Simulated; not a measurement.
# Moving the knobs of a GW run on LiMgN (Pnma)

A base run on LiMgN (Pnma), then changed inputs.

Calculated with an electronic-structure code; G0W0 on LDA, plane waves, PAW.

This is a report of a sequence of runs, with most program output left out.

In doubt: masses and optical values from hybrid runs of this build are listed as unsure (step 4), which bears on the screening that GW takes from such a start.

## (1) Starting point

It takes space group Pnma (No. 62, orthorhombic). The conventional cell has a = 7.159 Å, b = 3.507 Å, c = 5.014 Å, α = 90.00°, β = 90.00°, γ = 90.00°. Li has 4 N at 2.14 to 2.42 Å and 2 Li at 2.24 Å nearest. Nearest to Mg lie 4 N at 2.09 to 2.17 Å. N has 4 Mg at 2.09 to 2.17 Å and 4 Li at 2.14 to 2.42 Å nearest. Farther neighbours and most contacts between anions are not listed.

Coordinates:

```xyz
12
Lattice="7.1586 0.0000 0.0000 0.0000 3.5069 0.0000 0.0000 0.0000 5.0142" Properties=species:S:1:pos:R:3 pbc="T T T"
Li    0.6786    0.8767    2.6480
Li    2.9007    2.6302    0.1409
Li    4.2579    0.8767    4.8733
Li    6.4800    2.6302    2.3662
Mg    1.0323    0.8767    0.1018
Mg    2.5470    2.6302    2.6089
Mg    4.6116    0.8767    2.4053
Mg    6.1263    2.6302    4.9125
N     2.7145    0.8767    1.3488
N     0.8648    2.6302    3.8560
N     6.2938    0.8767    1.1583
N     4.4441    2.6302    3.6654
```

The cell and positions come from the Crystallography Open Database and are kept as given unless a step says otherwise. The default PAW set here is soft_2. Its files were made with PBE.

## (2) The base run: 2×4×2 mesh, 320 empty bands, screening to 108 eV

G0W0 replaces the xc potential by the self-energy, built once from these orbitals. Only a window of levels is corrected, while the sums run over the empty bands that the input names.

The input, input.yaml:

```yaml
crystal:
  lattice:
    - [7.1586, 0.0, 0.0]
    - [0.0, 3.50691, 0.0]
    - [0.0, 0.0, 5.01424]
  atoms:
    - { symbol: Li, position: [0.0948, 0.25, 0.5281] }
    - { symbol: Li, position: [0.4052, 0.75, 0.0281] }
    - { symbol: Li, position: [0.5948, 0.25, 0.9719] }
    - { symbol: Li, position: [0.9052, 0.75, 0.4719] }
    - { symbol: Mg, position: [0.1442, 0.25, 0.0203] }
    - { symbol: Mg, position: [0.3558, 0.75, 0.5203] }
    - { symbol: Mg, position: [0.6442, 0.25, 0.4797] }
    - { symbol: Mg, position: [0.8558, 0.75, 0.9797] }
    - { symbol: "N", position: [0.3792, 0.25, 0.269] }
    - { symbol: "N", position: [0.1208, 0.75, 0.769] }
    - { symbol: "N", position: [0.8792, 0.25, 0.231] }
    - { symbol: "N", position: [0.6208, 0.75, 0.731] }
kpoints:
  mp_grid: { grid: [2, 4, 2] }
hamiltonian:
  xc: lda
scf:
  occupations: { method: fixed }
gw:
  n_empty_bands: 320
  ecut_chi: 108
  qp_bands: [v4, c4]
  qp_kpoints: band_edges
  screening: { model: contour_deformation }
```

Started as:

```console
dft run input.yaml --threads 3 --pin off --max-ram 92160MiB --backend cuda --events-out ev --progress --plain --runs-dir out --devices 1 --max-vram 13GiB
```

Wall time 14 s (1 × NVIDIA H100 80GB HBM3 (shared by 6 runs) with 3 threads of AMD EPYC 7R13 (Zen 3), shared host); peak memory 1.4 GiB; 14 s of CPU time.

Numbers from this step:

- bands summed: 356
- RPA ε∞ on this mesh (eigenvalues): 5.173, 5.306, 5.670
- plane waves in the screening matrix: 313
- q-points in the mesh: 16
- G0W0 gap on the mesh: 3.302 eV
- k of the valence top: 0, 0, 0
- k of the conduction bottom: 0, 0, 0
- starting gap on the mesh: 2.341 eV
- Z at the valence top: 0.7336
- Z at the conduction bottom: 0.7953
- least direct G0W0 gap on the computed points: 3.302 eV

The gap on the mesh goes from 2.34 eV to 3.30 eV, a correction of +0.96 eV. Between the two edge states, bare exchange in place of the xc potential would open the gap by 7.82 eV, and correlation takes back 6.86 eV.

## (3) Variant: guard bands

input.yaml: that of step 2 with these lines changed.

```diff
@@ -25,4 +25,4 @@
 gw:
-  n_empty_bands: 320
-  ecut_chi: 108
+  n_empty_bands: 204
+  ecut_chi: 80
   qp_bands: [v4, c4]
@@ -30 +30,2 @@
   screening: { model: contour_deformation }
+  n_guard_bands: 12
```

Run time: 14 s. Hardware: 1 × NVIDIA H100 80GB HBM3 (shared by 6 runs) with 3 threads; peak memory 1.3 GiB; 26 s of CPU time.

The G0W0 gap on the mesh is 3.179 eV.

Against the base:

| setting | base | variant |
| --- | --- | --- |
| empty bands | 320 | 204 |
| screening cutoff (eV) | 108 | 80 |
| n guard bands | - | 12 |

| quantity | variant | base |
| --- | --- | --- |
| starting gap on the mesh | 2.341 | 2.341 |
| G0W0 gap on the mesh | 3.179 | 3.302 |
| least direct G0W0 gap on the computed points | 3.179 | 3.302 |
| Z at the valence top | 0.736 | 0.734 |
| Z at the conduction bottom | 0.795 | 0.795 |

## (4) Variant: starting point

This step: G0W0 on Hartree-Fock, plane waves, PAW.

input.yaml: that of step 3 with these lines changed.

```diff
@@ -21,3 +21,3 @@
 hamiltonian:
-  xc: lda
+  xc: hf
 scf:
@@ -25,4 +25,4 @@
 gw:
-  n_empty_bands: 204
-  ecut_chi: 80
+  n_empty_bands: 285
+  ecut_chi: 100
   qp_bands: [v4, c4]
@@ -30,2 +30 @@
   screening: { model: contour_deformation }
-  n_guard_bands: 12
```

The job ended after 60 s (1 × NVIDIA H100 80GB HBM3 (shared by 6 runs) with 3 threads; peak memory 1.7 GiB; 73 s of CPU time).

The G0W0 gap on the mesh is 5.838 eV.

Against the base:

| setting | base | variant |
| --- | --- | --- |
| start | LDA | Hartree-Fock |
| empty bands | 320 | 285 |
| screening cutoff (eV) | 108 | 100 |

| quantity | variant | base |
| --- | --- | --- |
| starting gap on the mesh | 10.374 | 2.341 |
| G0W0 gap on the mesh | 5.838 | 3.302 |
| least direct G0W0 gap on the computed points | 5.838 | 3.302 |
| Z at the valence top | 0.876 | 0.734 |
| Z at the conduction bottom | 0.908 | 0.795 |

## (5) Results

- base: 3.30 eV, 14 s
- guard bands: 3.18 eV, 14 s
- starting point: 5.84 eV, 60 s

**Reading.** Guard bands: the gap moves by −0.12 eV. The variant differs from the base in empty bands, screening cutoff and n guard bands together, so the change can't be laid to one of them. Starting point: the gap moves by +2.54 eV and the time by a factor of 4.2. The variant differs from the base in start, empty bands and screening cutoff together, so the change can't be laid to one of them. All runs here use a coarse mesh and modest cutoffs; they test settings and are not final values. The 2×4×2 mesh is coarse for this cell (its supercell is 10 Å along the shortest edge). The RPA ε∞ on it, from the LDA start, is 5.17, 5.31 and 5.67; such meshes misread the long-range screening, most where the gap is narrow.

[Paths, hosts, dates, memory and timing lines, banners, echoed tables and standing remarks are left out of the program output.]

[Logs are printed without paths, hosts, clocks, repeated set-up lines and the standing remarks that a program may print on its own settings, such as how far it seeks lower states.]

[Runs of the session that timed out or met a known fault of the program may be left out.]

[Cells called generated may have been cut or substituted from an entry of the Crystallography Open Database or the Materials Project.]

[Hosts, paths, dates, database ids (printed as entryN), source tags and the programs' standing remarks are cut or masked in the printed files.]
